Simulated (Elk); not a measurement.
# BeSe: optical spectrum from first principles

Wanted: where BeSe starts to absorb, how strongly, and its refractive index. The cell comes from an older database entry, whose edges can differ from later determinations, mostly by under a per cent.

Program: Elk 11.2.3 (patched build). Level of theory: DFT, LDA, all-electron APW+lo, Dirac cores, scalar-relativistic bands, independent-particle optical response without local fields. Results are calculated unless marked as measured.

The database entry behind the starting cell differs from later determinations by our own check (about 1.3 % short), so it need not match the best structure at ambient conditions.

## (1) The starting structure

The structure is cubic, space group F-43m (No. 216). Conventional cell: a = 5.070 Å, b = 5.070 Å, c = 5.070 Å, α = 90.00°, β = 90.00°, γ = 90.00°. Nearest to Se lie 4 Be at 2.20 Å. Nearest to Be lie 4 Se at 2.20 Å. Farther neighbours and most contacts between anions are not listed.

## (2) Ground state

First the ground state: is it a metal or has it a gap?

This step: DFT, LDA, all-electron APW+lo, Dirac cores, scalar-relativistic bands, ground state (Elk 11.2.3 (patched build)).

elk.in

```
tasks
  0
  120

xctype
  3

nempty
  12

lorbcnd
  .true.

rgkmax
  7.0

swidth
  0.0018375

maxscl
  100

epsengy
  1e-05

sppath
  './'

avec
  0.000000000000 4.790455725926 4.790455725926
  4.790455725926 0.000000000000 4.790455725926
  4.790455725926 4.790455725926 0.000000000000

atoms
  2
  'Se.in'
  1
  0.750000000000 0.750000000000 0.750000000000   0.000 0.000 0.000
  'Be.in'
  1
  0.000000000000 0.000000000000 0.000000000000   0.000 0.000 0.000

ngridk
  11 11 11
```

On the command line:

```sh
$ OMP_NUM_THREADS=4 elk
```

Numbers of over 12 decimals in the logs are rounded to 6 here.

The program printed:

```text
┌─────────────────────────┐
│ Elk code version 11.2.3 │
└─────────────────────────┘

All units are atomic (Hartree, Bohr, etc.)

┌─────────────────────────────────────────────────┐
│ Ground-state run starting from atomic densities │
└─────────────────────────────────────────────────┘

Lattice vectors :
   0.000000000       4.790455726       4.790455726
   4.790455726       0.000000000       4.790455726
   4.790455726       4.790455726       0.000000000

Reciprocal lattice vectors :
 -0.6558024608      0.6558024608      0.6558024608
  0.6558024608     -0.6558024608      0.6558024608
  0.6558024608      0.6558024608     -0.6558024608

Unit cell volume      :    219.8672213
Brillouin zone volume :    1.128181873

Muffin-tin inner radius fraction :   0.1000000000E-01

Nuclei treated as point charges

Species : 1 (Se)
 parameters loaded from : Se.in
 name : selenium
 nuclear charge    :   -34.00000000
 electronic charge :    34.00000000
 atomic mass :    143935.2749
 muffin-tin radius :    2.342089345
 number of radial points in muffin-tin :    497
 inner part over the whole radius :   0.9733899521E-02
 number on inner part of muffin-tin    :    351
 approximate nuclear radius :   0.7785908700E-04
 number of mesh points to nuclear radius :    172
 atomic positions (lattice), magnetic fields (Cartesian) :
  1 :   0.00000000  0.00000000  0.00000000    0.00000000  0.00000000  0.00000000

Species : 2 (Be)
 parameters loaded from : Be.in
 name : beryllium
 nuclear charge    :   -4.000000000
 electronic charge :    4.000000000
 atomic mass :    16428.20280
 muffin-tin radius :    1.756567009
 number of radial points in muffin-tin :    297
 inner part over the whole radius :   0.9903761512E-02
 number on inner part of muffin-tin    :    202
 approximate nuclear radius :   0.4290726161E-04
 number of mesh points to nuclear radius :     78
 atomic positions (lattice), magnetic fields (Cartesian) :
  1 :   0.25000000  0.25000000  0.25000000    0.00000000  0.00000000  0.00000000

Total number of atoms per unit cell :    2
Total muffin-tin volume :    76.51743492
 ratio of muffin-tin to unit cell volume :   0.3480165641

Spin treatment :
 spin-unpolarised

Number of Bravais lattice symmetries :   48
Number of crystal symmetries         :   24
Crystal has no inversion symmetry
Complex Hermitian eigensolver will be used

k-point grid :     11    11    11
k-point offset :    0.000000000       0.000000000       0.000000000
k-point set is reduced with full crystal symmetry group
Total number of k-points :       91

Muffin-tin radius times maximum |G+k| :    7.000000000
 using average radius
Maximum |G+k| for APW functions       :    3.415753552
Maximum (1/2)|G+k|²                   :    5.833686163
Maximum |G| for potential and density :    12.00000000
Constant for pseudocharge density :    7
 order of it for each species :   14  14
 order of it for pair densities of each species (exact exchange by exxq0 0: 14) :   13   5
Radial integration step length :    1

G-vector grid sizes :     27    27    27
Number of G-vectors :     6375

Maximum angular momentum used for
 APW functions            :    8
 outer part of muffin-tin :    6
 inner part of muffin-tin :    2

Total nuclear charge    :   -38.00000000
Total core charge       :    20.00000000
Total valence charge    :    18.00000000
Total excess charge     :    0.000000000
Total electronic charge :    38.00000000

Effective Wigner radius, rₛ :    1.113686001

Number of empty states         :     24
Total number of valence states :     34
Total number of core states    :     20

Conduction state local-orbitals added automatically
Third-order local-orbitals added for an l without core states : F
Total number of local-orbitals :    117

Exchange-correlation functional :      3     0     0
 Perdew-Wang/Ceperley-Alder, Phys. Rev. B 45, 13244 (1992)
 gradient requirement :    0
 local density approximation (LDA)

Smearing type :    3
 Fermi-Dirac
Smearing width :   0.1837500000E-02
Effective electronic temperature (K) :    580.2366081

Mixing type :    3
 Broyden mixing, J. Phys. A: Math. Gen. 17, L317 (1984)

Kohn-Sham potential initialised from atomic data

┌──────────────────────────────┐
│ Self-consistent loop started │
└──────────────────────────────┘

┌─────────────────┐
│ Loop number : 1 │
└─────────────────┘

Energies :
 Fermi                       :     0.92527899996822E-01
 sum of occupied eigenvalues :     -1415.1465956967
 electron kinetic            :      2498.2190586234
 core electron kinetic       :      2288.2605535278
 Coulomb                     :     -4852.6357983501
 Coulomb potential           :     -3793.6386652477
 nuclear-nuclear             :     -291.80861199376
 electron-nuclear            :     -5332.5280207167
 Hartree                     :      771.70083436036
 Madelung                    :     -2955.8164657263
 xc potential                :     -119.72698907235
 exchange                    :     -84.276247777141
 correlation                 :     -3.324796
 electron entropic           :    -0.37302153197642E-11
 total energy                :     -2442.0177837115

Density of states at Fermi energy :   0.5452455254E-07
 (states/Hartree/unit cell)

Estimated indirect band gap :   0.9876567849E-01
 from k-point 1 to k-point 46
Estimated direct band gap   :   0.1696041857
 at k-point 1

Charges :
 core                        :    20.00000000
 valence                     :    18.00000000
 interstitial                :    2.629719981
 muffin-tins (core leakage)
  species : 1 (Se)
   atom 1                    :    32.56366852     (  0.8435300145E-04)
  species : 2 (Be)
   atom 1                    :    2.806611500     (  0.1592470659E-02)
 total in muffin-tins        :    35.37028002
 total calculated charge     :    37.99839054
 total charge                :    38.00000000
 error                       :   0.1609455315E-02

┌─────────────────┐
│ Loop number : 2 │
└─────────────────┘

Energies :
 Fermi                       :     0.93539743612641E-01
 sum of occupied eigenvalues :     -1415.1116165487
 electron kinetic            :      2497.6738207151
 core electron kinetic       :      2287.9571534459
 Coulomb                     :     -4852.6409405458
 Coulomb potential           :     -3793.6397709693
 nuclear-nuclear             :     -291.80861199376
 electron-nuclear            :     -5332.5374355983
 Hartree                     :      771.70510704623
 Madelung                    :     -2955.8210550612
 xc potential                :     -119.14566629448
 exchange                    :     -84.276402329768
 correlation                 :     -3.324793
 electron entropic           :    -0.37303097887179E-11
 total energy                :     -2442.5683147090

Density of states at Fermi energy :   0.5452476249E-07
 (states/Hartree/unit cell)

Estimated indirect band gap :   0.9867944133E-01
 from k-point 1 to k-point 46
Estimated direct band gap   :   0.1695601387
 at k-point 1

Charges :
 core                        :    20.00000000
 valence                     :    18.00000000
 interstitial                :    2.630293954
 muffin-tins (core leakage)
  species : 1 (Se)
   atom 1                    :    32.56372223     (  0.8433474844E-04)
  species : 2 (Be)
   atom 1                    :    2.805983818     (  0.1592327107E-02)
 total in muffin-tins        :    35.36970605
 total calculated charge     :    37.99839027
 total charge                :    38.00000000
 error                       :   0.1609728753E-02

RMS change in Kohn-Sham potential (target) :   0.7183113396E-01 (  0.1000000000E-05)
Absolute change in total energy (target)   :   0.5505309974     (  0.1000000000E-04)

[... 12 loops left out ...]

┌──────────────────┐
│ Loop number : 15 │
└──────────────────┘

Energies :
 Fermi                       :     0.203298
 sum of occupied eigenvalues :     -1411.1499421738
 electron kinetic            :      2498.6997974077
 core electron kinetic       :      2288.4293851464
 Coulomb                     :     -4852.8495860462
 Coulomb potential           :     -3793.8269584692
 nuclear-nuclear             :     -291.80861199376
 electron-nuclear            :     -5332.7979440572
 Hartree                     :      771.75697000470
 Madelung                    :     -2955.9361068116
 xc potential                :     -116.02278111226
 exchange                    :     -84.277496960903
 correlation                 :     -3.324178
 electron entropic           :    -0.37344289582100E-11
 total energy                :     -2441.7514638799

Density of states at Fermi energy :   0.5452459259E-07
 (states/Hartree/unit cell)

Estimated indirect band gap :   0.8984945384E-01
 from k-point 1 to k-point 46
Estimated direct band gap   :   0.1648772178
 at k-point 1

Charges :
 core                        :    20.00000000
 valence                     :    18.00000000
 interstitial                :    2.688547895
 muffin-tins (core leakage)
  species : 1 (Se)
   atom 1                    :    32.55023991     (  0.8274268863E-04)
  species : 2 (Be)
   atom 1                    :    2.761212199     (  0.1557623901E-02)
 total in muffin-tins        :    35.31145210
 total calculated charge     :    37.99839797
 total charge                :    38.00000000
 error                       :   0.1602031213E-02

RMS change in Kohn-Sham potential (target) :   0.3291840831E-08 (  0.1000000000E-05)
Absolute change in total energy (target)   :   0.4713118415E-05 (  0.1000000000E-04)

Convergence targets achieved

┌──────────────────┐
│ Loop number : 16 │
└──────────────────┘

Energies :
 Fermi                       :     0.203298
 sum of occupied eigenvalues :     -1411.1499422032
 electron kinetic            :      2498.6997973732
 core electron kinetic       :      2288.4293851432
 Coulomb                     :     -4852.8495860291
 Coulomb potential           :     -3793.8269584803
 nuclear-nuclear             :     -291.80861199376
 electron-nuclear            :     -5332.7979440178
 Hartree                     :      771.75696998243
 Madelung                    :     -2955.9361067890
 xc potential                :     -116.02278109607
 exchange                    :     -84.277496959737
 correlation                 :     -3.324178
 electron entropic           :    -0.37344289805038E-11
 total energy                :     -2441.7514638960

Density of states at Fermi energy :   0.5452459263E-07
 (states/Hartree/unit cell)

Estimated indirect band gap :   0.8984945347E-01
 from k-point 1 to k-point 46
Estimated direct band gap   :   0.1648772178
 at k-point 1

Charges :
 core                        :    20.00000000
 valence                     :    18.00000000
 interstitial                :    2.688547900
 muffin-tins (core leakage)
  species : 1 (Se)
   atom 1                    :    32.55023990     (  0.8274268864E-04)
  species : 2 (Be)
   atom 1                    :    2.761212196     (  0.1557623895E-02)
 total in muffin-tins        :    35.31145210
 total calculated charge     :    37.99839797
 total charge                :    38.00000000
 error                       :   0.1602031208E-02

┌──────────────────────────────┐
│ Self-consistent loop stopped │
└──────────────────────────────┘

Warning : core states of species 2 leak from the muffin-tin :   0.1557623895E-02

Wrote STATE.OUT
```

The job ended after 25 s (4 threads of Arm Neoverse N1, shared host; peak memory 0.07 GiB; 91 s of CPU time).

Read-outs, printed or worked out from the files:

| Item | Value |
| --- | --- |
| total energy | -2442 Ha |
| Fermi energy | 5.532 eV |
| DOS at the Fermi level | 2.00e-9 states/eV/cell |
| gap on the k-mesh | 2.445 eV |
| direct gap on the mesh | 4.487 eV |

There is a gap, 2.44 eV on this mesh (points off the mesh can give less), so no carriers' term is needed.

## (3) Independent particles

With the density converged, the vertical transitions are summed over the zone.

This step: DFT, LDA, all-electron APW+lo, Dirac cores, scalar-relativistic bands, independent-particle optical response without local fields (Elk 11.2.3 (patched build)).

Edit elk.in of step 2 so:

```diff
@@ -1,4 +1,6 @@
 tasks
-  0
-  120
+  121
+
+optcomp
+  1 1
 
@@ -17,9 +19,7 @@
 swidth
-  0.0018375
+  0.0055124
 
-maxscl
-  100
-
-epsengy
-  1e-05
+wplot
+  400 100 0
+  0.0 0.58799
```

On the command line:

```sh
$ OMP_NUM_THREADS=4 elk
```

The program printed:

```text
┌─────────────────────────────────┐
│ Elk code version 11.2.3 started │
└─────────────────────────────────┘

┌────────────────────┐
│ Current task : 121 │
└────────────────────┘
Info(checkmt): changed muffin-tin radius of species 1 (Se) from   2.4000 to   2.3421
Info(checkmt): changed muffin-tin radius of species 2 (Be) from   1.8000 to   1.7566

Info(findsymcrys): atomic basis shift (lattice) :
  0.2500000000      0.2500000000      0.2500000000
See GEOMETRY.OUT for new atomic positions

Info(dielectric):
 dielectric tensor written to EPSILON_ij.OUT
 optical conductivity written to SIGMA_ij.OUT
 for components
  i = 1, j = 1

┌──────────────────┐
│ Elk code stopped │
└──────────────────┘
```

Wall time 2.3 s (4 threads); peak memory 0.03 GiB; 9 s of CPU time.

Numbers from this step:

| Property | Result |
| --- | --- |
| electronic dielectric constant ε∞, mean over x, y and z (by symmetry where fewer were run) | 6.647 |
| main peak of Im epsilon, first axis | 6.068 eV |

Values under the direct gap are tails of Lorentzian lines. The Im ε, E ∥ x by photon energy; read off at these points:

| photon energy (eV) | Im ε, E ∥ x |
| --- | --- |
| 0.00 | 0 |
| 0.50 | 0.0199 |
| 1.00 | 0.0414 |
| 1.50 | 0.0666 |
| 2.00 | 0.0986 |
| 2.50 | 0.143 |
| 3.00 | 0.209 |
| 3.50 | 0.324 |
| 4.00 | 0.574 |
| 4.50 | 1.65 |
| 5.00 | 5.67 |
| 5.50 | 12.2 |
| 6.00 | 21.7 |
| 6.08 | 22.4 |
| 6.50 | 13.9 |
| 7.00 | 16.4 |
| 7.50 | 10.1 |
| 8.00 | 6.51 |
| 8.50 | 4.85 |
| 9.00 | 5.04 |
| 9.50 | 4.97 |
| 10.00 | 2.57 |
| 10.50 | 1.43 |
| 11.00 | 1.83 |
| 11.50 | 2.14 |
| 12.00 | 1.57 |
| 12.50 | 1.13 |
| 13.00 | 1.16 |
| 13.50 | 1.20 |
| 14.00 | 0.861 |
| 14.50 | 0.733 |
| 15.00 | 0.731 |
| 15.50 | 0.748 |

Table of Re ε, E ∥ x by photon energy:

| photon energy (eV) | Re ε, E ∥ x |
| --- | --- |
| 0.0 | 6.65 |
| 0.5 | 6.68 |
| 1.0 | 6.78 |
| 1.5 | 6.96 |
| 2.0 | 7.23 |
| 2.5 | 7.63 |
| 3.0 | 8.20 |
| 3.5 | 9.06 |
| 4.0 | 10.5 |
| 4.5 | 13.1 |
| 5.0 | 15.5 |
| 5.5 | 14.2 |
| 6.0 | 10.2 |
| 6.5 | 0.675 |
| 7.0 | -1.32 |
| 7.5 | -4.83 |
| 8.0 | -6.02 |
| 8.5 | -3.26 |
| 9.0 | -2.66 |
| 9.5 | -3.26 |
| 10.0 | -4.12 |
| 10.5 | -2.23 |
| 11.0 | -1.99 |
| 11.5 | -1.71 |
| 12.0 | -1.46 |
| 12.5 | -1.80 |
| 13.0 | -1.10 |
| 13.5 | -1.27 |
| 14.0 | -1.04 |
| 14.5 | -0.703 |
| 15.0 | -0.542 |
| 15.5 | -0.701 |

The refractive index n and extinction k by photon energy:

| photon energy (eV) | n | k |
| --- | --- | --- |
| 0 | 2.58 | 0 |
| 1 | 2.60 | 0.00794 |
| 2 | 2.69 | 0.0183 |
| 3 | 2.86 | 0.0365 |
| 4 | 3.24 | 0.0886 |
| 5 | 4.00 | 0.709 |
| 6 | 4.13 | 2.62 |
| 7 | 2.75 | 2.98 |
| 8 | 1.19 | 2.73 |
| 9 | 1.23 | 2.05 |
| 10 | 0.606 | 2.12 |
| 11 | 0.597 | 1.53 |
| 12 | 0.585 | 1.34 |
| 13 | 0.500 | 1.16 |
| 14 | 0.394 | 1.09 |
| 15 | 0.429 | 0.852 |

The loss function −Im 1/ε at q → 0, E ∥ x has structure finer than the step of the table below, so its rows give means over 0.5 eV, whole bins alone (the curve runs from 0 to 16.0 eV). Peaks (eV: height): 15.04: 0.884.

Values under the direct gap are tails of Lorentzian lines. Loss function −Im 1/ε at q → 0, E ∥ x against energy loss; means over each step:

energy loss (eV), loss function −Im 1/ε at q → 0, E ∥ x and a bar:
```
      0.5      0.000 
      1.0      0.001 
      1.5      0.001 
      2.0      0.002 
      2.5      0.002 
      3.0      0.003 
      3.5      0.004 
      4.0      0.005 
      4.5      0.010 
      5.0      0.020 #
      5.5      0.034 #
      6.0      0.040 #
      6.5      0.067 ##
      7.0      0.064 ##
      7.5      0.077 ###
      8.0      0.088 ###
      8.5      0.137 #####
      9.0      0.152 ######
      9.5      0.137 #####
     10.0      0.117 ####
     10.5      0.214 ########
     11.0      0.274 ##########
     11.5      0.302 ###########
     12.0      0.316 ############
     12.5      0.289 ###########
     13.0      0.449 #################
     13.5      0.397 ###############
     14.0      0.460 #################
     14.5      0.676 #########################
     15.0      0.814 ##############################
     15.5      0.751 ############################
```

The reflectivity at normal incidence, E ∥ x has structure finer than the step of the table below, so its rows give means over 0.5 eV, whole bins alone (the curve runs from 0 to 16.0 eV). Peaks (eV: height): 6.24: 53.0, 8.00: 61.1, 10.12: 67.7, 11.04: 51.3, 11.88: 49.4, 12.52: 59.2, 13.72: 53.9.

Table of reflectivity at normal incidence, E ∥ x by photon energy; means over each step:

| photon energy (eV) | reflectivity at normal incidence, E ∥ x (%) |
| --- | --- |
| 0.5 | 19.5 |
| 1.0 | 19.8 |
| 1.5 | 20.3 |
| 2.0 | 21.0 |
| 2.5 | 22.0 |
| 3.0 | 23.3 |
| 3.5 | 25.2 |
| 4.0 | 28.0 |
| 4.5 | 32.5 |
| 5.0 | 37.8 |
| 5.5 | 42.0 |
| 6.0 | 49.5 |
| 6.5 | 48.2 |
| 7.0 | 51.7 |
| 7.5 | 55.7 |
| 8.0 | 59.4 |
| 8.5 | 51.3 |
| 9.0 | 47.9 |
| 9.5 | 52.5 |
| 10.0 | 64.3 |
| 10.5 | 57.2 |
| 11.0 | 48.5 |
| 11.5 | 44.6 |
| 12.0 | 46.2 |
| 12.5 | 54.7 |
| 13.0 | 44.3 |
| 13.5 | 48.2 |
| 14.0 | 52.0 |
| 14.5 | 46.0 |
| 15.0 | 39.2 |
| 15.5 | 43.0 |

From ε follow the optical constants at some laser and lamp lines:

| wavelength (nm) | n | k | R (%) | 1/α |
| --- | --- | --- | --- | --- |
| 800 | 2.64 | 0.013 | 20.3 | 4.8 µm |
| 633 | 2.68 | 0.018 | 20.9 | 2.8 µm |
| 532 | 2.73 | 0.023 | 21.6 | 1.8 µm |
| 450 | 2.81 | 0.031 | 22.6 | 1.2 µm |
| 405 | 2.88 | 0.038 | 23.5 | 844 nm |
| 308 | 3.25 | 0.092 | 28.1 | 268 nm |
| 193 | 2.71 | 2.710 | 48.6 | 5.7 nm |

Below the direct gap, k and the depth come from the tails of the Lorentzian lines, not from transitions.

Rows near the edge hang on the gap, which this functional as a rule makes too small, and phonon-assisted absorption is left out.

## (4) Summary of results

```json
{"electronic dielectric constant ε∞, mean over x, y and z (by symmetry where fewer were run) (independent particles)": "6.65", "main peak of Im epsilon, first axis": "6.07 eV"}
```

At this level (LDA, independent particles) BeSe has ε∞ = 6.65 and n = 2.59 at 1550 nm, and Im ε peaks at 6.1 eV. On the mesh the gap is 2.44 eV and the least direct gap 4.49 eV, so on this mesh the band edges lie at different points. Distinct maxima of Im ε, read by a parabola through the highest points, lie at 6.07 eV (22) and 7.01 eV (16). Excitons and phonon-assisted transitions are missing, and so are local fields; LDA gaps are as a rule too small, which pulls the onset down and ε∞ up. The sum runs over mesh points, so small or evenly spaced maxima can still be ripples of the mesh.

[Machine, clock and banner lines and Python warnings are left out of the logs.]

[Logs are printed without paths, hosts, clocks, repeated set-up lines and the standing remarks that a program may print on its own settings, such as how far it seeks lower states.]

[Hosts, paths, dates, database ids (printed as entryN), source tags and the programs' standing remarks are cut or masked in the printed files.]
